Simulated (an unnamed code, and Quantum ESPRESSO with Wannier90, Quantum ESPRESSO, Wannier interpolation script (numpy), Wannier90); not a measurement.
## InTe: Hall conductivities by two programs

The same cell of InTe goes through two programs. Which numbers are robust?

Program: unnamed code, and Quantum ESPRESSO with Wannier90. Level of theory: PBE, plane waves, spinors with spin–orbit coupling; Wannier interpolation. Results are calculated unless marked as measured.

This is a report of a sequence of runs, with most program output left out.

## (1) The structure

The structure is cubic, space group Fm-3m (No. 225). The conventional cell has a = 6.160 Å, b = 6.160 Å, c = 6.160 Å, α = 90.00°, β = 90.00°, γ = 90.00°. Nearest to In lie 6 Te at 3.08 Å. Nearest to Te lie 6 In at 3.08 Å. Farther neighbours and most contacts between anions are not listed.

The cell is taken from the Crystallography Open Database. 

## (2) The state with spin–orbit coupling, the unnamed code

Without spin–orbit coupling the spin Hall conductivity of a non-magnetic crystal vanishes, so the run uses two-component states. It also sets the energy scale for the windows of the Wannier step. A path through the zone is solved too, as a test for the model.

Input file input.yaml:

```yaml
crystal:
  lattice:
    - [0.0, 3.08, 3.08]
    - [3.08, 0.0, 3.08]
    - [3.08, 3.08, 0.0]
  atoms:
    - { symbol: In, position: [0.0, 0.0, 0.0] }
    - { symbol: Te, position: [0.5, 0.5, 0.5] }
kpoints:
  mp_grid: { grid: [6, 6, 6] }
  band_path:
    path:
      - [0.0, 0.0, 0.0]
      - [0.5, 0.0, 0.5]
      - [0.625, 0.25, 0.625]
      - [0.375, 0.375, 0.75]
      - [0.0, 0.0, 0.0]
      - [0.5, 0.5, 0.5]
    npoints: 15
scf:
  occupations: { method: fermi_dirac, width: 0.05 }
  n_extra_bands: 9
  max_iter: 120
  lower_state_search: "off"
hamiltonian:
  xc: pbe
  pseudopotentials: { kind: paw_fr, paw: { folder: soft_1 } }
magnetization:
  noncollinear: true
  spin_orbit: true
output:
  write_bands: true
  eigenvalues: true
checkpoint:
  write: ck
```

Started as:

```bash
$ dft run input.yaml --threads 4 --pin off --max-ram 9216MiB --backend cpu --events-out ev --progress --plain --runs-dir out
```

It took 4.2 s on 4 threads of Intel Xeon Platinum 8488C (Sapphire Rapids), shared host; peak memory 0.55 GiB; 15 s of CPU time.

Read from the output:

| Property | Result |
| --- | --- |
| Fermi energy | 9.781 eV |

The run, held to time reversal, converged; its Fermi energy lies at 9.78 eV on this program's zero.

## (3) Overlaps and projections

The dense sums are done on a tight-binding model made from this coarse mesh. The frozen window covers the Fermi energy, where the model has to be best; the outer window reaches high to give the trial orbitals states to project on.

Trial orbitals: In 5s, In 5p, Te 5s and Te 5p (16 spinor functions). The windows are counted from the Fermi energy of the run before: outer to 12.4 eV above it, frozen to 1.9 eV.

input.yaml, the sections that differ from step 2:

```yaml
kpoints:
  mp_grid: { grid: [6, 6, 6] }
checkpoint:
  read: ck
output:
  wannier:
    kmesh: [4, 4, 4]
    projections:
      - { species: In, l: s, shell: 5 }
      - { species: In, l: p, shell: 5 }
      - { species: Te, l: s, shell: 5 }
      - { species: Te, l: p, shell: 5 }
    seedname: w
    disentanglement: { window: [-2.83, 22.17], frozen_window: [-2.83, 11.73] }
# crystal, scf, hamiltonian, magnetization: as in step 2
```

Wall time 7.1 s (4 threads); peak memory 0.6 GiB.

The run wrote the overlaps, projections and energies for the next step.

## (4) Berry-phase sums

The spin Berry curvature peaks sharply where spin–orbit coupling splits states near the Fermi energy, so the sum is repeated on finer meshes, and a temperature smooths the occupation step.

A script picks the subspace from the projections, lowers the spread by a short descent, and takes spin and orbital operators from the orthonormalised projections. Pairs of states closer than 0.02 eV are damped in the spin and orbital sums (the key broadening serves the optics alone). Meshes are rounded to multiples of the Wannier mesh, and the results are averaged over the point group, which imposes its zeros and equalities. The tops of the windows are set anew from the energies on the Wannier mesh. 

Input file berry.in:

```
seed = w
model = projections
fermi_energy = 9.78082
temperature = 300
threads = 4
electrons = 9
meshes = 28 28 28  60 60 60  88 88 88
reduce_mesh = true
outer_window = -2.83 19.89
frozen_window = -2.83 11.98
subspace_iterations = 15
spread_steps = 150
start = atomic
broadening = 0.05
bands_file = bands.tsv
path = 0 0 0  0.5 0 0.5  0.625 0.25 0.625  0.375 0.375 0.75  0 0 0  0.5 0.5 0.5
check_window = 1.5
```

Started as:

```bash
$ python berry.py berry.in
```

It took 9.9 s on 4 threads; peak memory 0.15 GiB.

Counting electrons on the dense mesh moves the Fermi energy by +167 meV from the typed one; the mesh and smearing of the self-consistent run and the miss of the model all enter. All sums of the script use the moved value.

The model follows the run's bands within 1.5 eV of the Fermi energy to 16 meV r.m.s. and 52 meV at worst, inside the 50 and 400 meV that were set as limits.

On the meshes from coarse to fine the spin Hall component z:xy at 300 K reads 61, 61 and 61 (hbar/e) S/cm. The last step changes it by under 1 %, so at the Fermi energy the sum has settled for this model.

T = 300 K, mesh [88, 88, 88]. Table of spin Hall conductivity, z:xy = x:yz = y:zx by shift of the Fermi energy, zero at the neutral filling:

```csv
shift of the Fermi energy (eV),"spin Hall conductivity, z:xy = x:yz = y:zx ((hbar/e) S/cm)"
-1.50,269
-1.40,163
-1.30,71
-1.20,63.2
-1.10,64.3
-1.00,65.6
-0.90,66
-0.80,65.7
-0.65,64.7
-0.55,63.8
-0.45,62.9
-0.35,61.9
-0.25,61.1
-0.15,60.6
-0.05,60.5
0.00,60.8
0.05,61.4
0.15,64.2
0.25,71.1
0.35,79.2
0.45,87
0.55,97.1
0.65,110
0.80,137
0.90,163
1.00,201
1.10,270
1.20,417
1.30,555
1.40,567
1.50,464
```

## (5) Self-consistent run, Quantum ESPRESSO

The second program starts from the same cell.

Input file scf.in:

```
&control
  calculation = 'scf', prefix = 'w', outdir = './tmp', pseudo_dir = './pseudo'
/
&system
  ibrav = 0, nat = 2, ntyp = 2
  ecutwfc = 54
  occupations = 'smearing', smearing = 'fd', degauss = 0.003675
  nbnd = 39
  noncolin = .true., lspinorb = .true.
/
&electrons
  conv_thr = 1e-09, mixing_beta = 0.4, mixing_mode = 'local-TF', electron_maxstep = 100
/
CELL_PARAMETERS angstrom
 0.00000000 3.08000000 3.08000000
 3.08000000 0.00000000 3.08000000
 3.08000000 3.08000000 0.00000000
ATOMIC_SPECIES
 In 1.0 In.upf
 Te 1.0 Te.upf
ATOMIC_POSITIONS crystal
 In 0.00000000 0.00000000 0.00000000
 Te 0.50000000 0.50000000 0.50000000
K_POINTS automatic
 6 6 6 0 0 0
```

Started as:

```bash
$ OMP_NUM_THREADS=1 mpirun -n 4 pw.x -nk 4 -in scf.in > scf.out
```

Numbers from this step:

```yaml
fermi_energy: 10.05 eV
```

The run, held to time reversal, converged; its Fermi energy lies at 10.05 eV on this program's zero.

## (6) Non-self-consistent run

This interface needs every point of a uniform mesh, without symmetry, and many empty states for the outer window.

Input file nscf.in:

```
&control
  calculation = 'nscf', prefix = 'w', outdir = './tmp', pseudo_dir = './pseudo', verbosity = 'low'
/
&system
  ibrav = 0, nat = 2, ntyp = 2
  ecutwfc = 54
  occupations = 'smearing', smearing = 'fd', degauss = 0.003675
  nbnd = 46
  noncolin = .true., lspinorb = .true.
  nosym = .true., noinv = .true.
/
&electrons
  conv_thr = 1e-09, mixing_beta = 0.4, mixing_mode = 'local-TF', electron_maxstep = 100, diago_full_acc = .true.
/
CELL_PARAMETERS angstrom
 0.00000000 3.08000000 3.08000000
 3.08000000 0.00000000 3.08000000
 3.08000000 3.08000000 0.00000000
ATOMIC_SPECIES
 In 1.0 In.upf
 Te 1.0 Te.upf
ATOMIC_POSITIONS crystal
 In 0.00000000 0.00000000 0.00000000
 Te 0.50000000 0.50000000 0.50000000
K_POINTS crystal
64
 0.0000000000 0.0000000000 0.0000000000 0.01562500
 0.0000000000 0.0000000000 0.2500000000 0.01562500
 0.0000000000 0.0000000000 0.5000000000 0.01562500
 ... (the rest of the uniform mesh)
```

Started as:

```bash
$ OMP_NUM_THREADS=1 mpirun -n 4 pw.x -nk 4 -in nscf.in > nscf.out
```

## (7) Overlaps, projections and spin matrices

Overlaps between neighbouring points give spreads and the position operator; the spin matrices serve the spin current.

Input file pw2wan.in:

```
&inputpp
  outdir = './tmp', prefix = 'w', seedname = 'w'
  write_mmn = .true., write_amn = .true., write_spn = .true., spn_formatted = .true.
/
```

Started as:

```bash
$ OMP_NUM_THREADS=1 mpirun -n 4 pw2wannier90.x -in pw2wan.in > pw2wannier90.out
```

## (8) Subspace and localisation

Wannier90 first disentangles the subspace, then fixes the gauge.

Input file w.win:

```
num_wann = 16
num_bands = 26
exclude_bands = 1-20
dis_win_max = 18.28
dis_froz_max = 12.26
dis_num_iter = 200
dis_conv_tol = 1e-7
dis_mix_ratio = 0.8
num_iter = 200
conv_tol = 1e-6
conv_window = 4
num_print_cycles = 50
guiding_centres = true
spinors = true
spn_formatted = true
write_u_matrices = true
begin projections
f=0.000000,0.000000,0.000000:s;p
f=0.500000,0.500000,0.500000:s;p
end projections
begin unit_cell_cart
ang
 0.00000000 3.08000000 3.08000000
 3.08000000 0.00000000 3.08000000
 3.08000000 3.08000000 0.00000000
end unit_cell_cart
begin atoms_frac
In 0.00000000 0.00000000 0.00000000
Te 0.50000000 0.50000000 0.50000000
end atoms_frac
mp_grid = 4 4 4
begin kpoints
 0.0000000000 0.0000000000 0.0000000000
 0.0000000000 0.0000000000 0.2500000000
 0.0000000000 0.0000000000 0.5000000000
 ... (the rest of the uniform mesh)
end kpoints
```

Started as:

```bash
$ OMP_NUM_THREADS=1 mpirun -n 4 wannier90.x w > wannier90.out
```

This step gave:

| Property | Result |
| --- | --- |
| gauge-invariant spread | 32.70 Å² |
| diagonal spread | 0.01001 Å² |
| off-diagonal spread | 16.43 Å² |
| total spread | 49.14 Å² |

Interpolated by postw90 (geninterp) along a path through the zone, the model misses the run's bands near the Fermi energy by 50 meV r.m.s. (237 meV at most).

## (9) Sums over the zone

The same sums are made on Wannier90's model.

A script takes Wannier90's subspace and gauge as they are, with no iterations of its own, and reads the exact spin matrices. Pairs of states closer than 0.02 eV are damped in the spin and orbital sums (the key broadening serves the optics alone). Meshes are rounded to multiples of the Wannier mesh, and the results are averaged over the point group, which imposes its zeros and equalities. 

Input file berry.in:

```
seed = w
model = wannier90
reduce_mesh = true
fermi_energy = 10.05205
temperature = 300
threads = 4
electrons = 9
meshes = 28 28 28  60 60 60  88 88 88
outer_window = -2.62 18.28
frozen_window = -2.62 12.26
broadening = 0.1
```

Started as:

```bash
$ python berry.py berry.in
```

It took 8.7 s on 4 threads; peak memory 0.12 GiB.

Counting electrons on the dense mesh moves the Fermi energy by +71 meV from the typed one; the mesh and smearing of the self-consistent run and the miss of the model all enter. All sums of the script use the moved value.

The model follows the run's bands within 1.5 eV of the Fermi energy to 50 meV r.m.s. and 237 meV at worst, inside the 50 and 400 meV that were set as limits.

On the meshes from coarse to fine the spin Hall component z:xy at 300 K reads 67, 56 and 48 (hbar/e) S/cm. The last step changes it by about 15 %, so the sum is not converged.

## (10) Side by side

Potentials: PAW in the unnamed code, norm-conserving in Quantum ESPRESSO. Cutoffs 420 and 734.7 eV, self-consistent meshes 6×6×6 and 6×6×6, smearing 0.05 and 0.05 eV.

```csv
quantity,unnamed code,Quantum ESPRESSO
spin Hall conductivity ((hbar/e) S/cm),61,48
"miss along the path near the Fermi energy, r.m.s. (eV)",0.01637,0.0497
```

The runs together, line z:xy. Spin Hall conductivity, z:xy against shift of the Fermi energy, zero at the neutral filling; values in (hbar/e) S/cm:

```csv
shift of the Fermi energy (eV),unnamed code,Quantum ESPRESSO
-1.50,269,198
-1.35,99.2,105
-1.20,63.2,13.8
-1.05,65.1,46.7
-0.95,65.9,55.3
-0.80,65.7,60.6
-0.65,64.7,60.3
-0.50,63.3,57.6
-0.35,61.9,55.1
-0.20,60.8,49.9
-0.05,60.5,46
0.00,60.8,48.3
0.05,61.4,50.6
0.20,67,59.4
0.35,79.2,70.6
0.50,91.6,68.2
0.65,110,87
0.80,137,118
0.95,180,145
1.05,229,166
1.20,417,231
1.35,572,413
1.50,464,410
```

## (11) Results

| Property | Result |
| --- | --- |
| spin Hall conductivity, the unnamed code | 61 (hbar/e) S/cm |
| spin Hall conductivity, Quantum ESPRESSO | 48 (hbar/e) S/cm |

What this shows: The spin Hall conductivities, 61 and 48, differ by 21 % of the larger, more than the last mesh step of either sum. The cause can lie in the models or in the self-consistent states themselves; these runs don't tell which. In doubt for Quantum ESPRESSO: the spin Hall value (not converged in the mesh; on the coarsest mesh the averaging over the point group removed a part that isn't small against it; a trial orbital is missing at some k-point). Over the scan the two curves (z:xy) lie furthest apart at a shift of 1.25 eV (503 against 282), which is 39 % of the larger curve's peak. Both models are summed by one script on like meshes, so this tests the states and the Wannier functions, not the sum. The spin operators differ too: projected for the unnamed code, exact for Quantum ESPRESSO. postw90, at 0 K, on coarse meshes and at the typed Fermi energy (-71 meV from the one used above), gives a spin Hall component z:xy of 67.2 on 36×36×36; sums at 0 K on such meshes scatter, so these are rough checks. Only the intrinsic part is computed; wherever there are carriers, scattering adds side-jump and skew parts of either sign.

[Logs and program files are shortened in this print: banners, set-up blocks, solver, clock and traceback lines can be left out without a mark of their own.]

[Logs are printed without paths, hosts, clocks, repeated set-up lines and the standing remarks that a program may print on its own settings, such as how far it seeks lower states.]

[Hosts, paths, dates, database ids (printed as entryN), source tags and the programs' standing remarks are cut or masked in the printed files.]

[Where a cell is said to come from a database of computed structures, the database is the Materials Project.]

[Lattice constants of own cells that a recipe calls measured were typed without a cited source.]

[This study's Quantum ESPRESSO runs used version 7.5.]
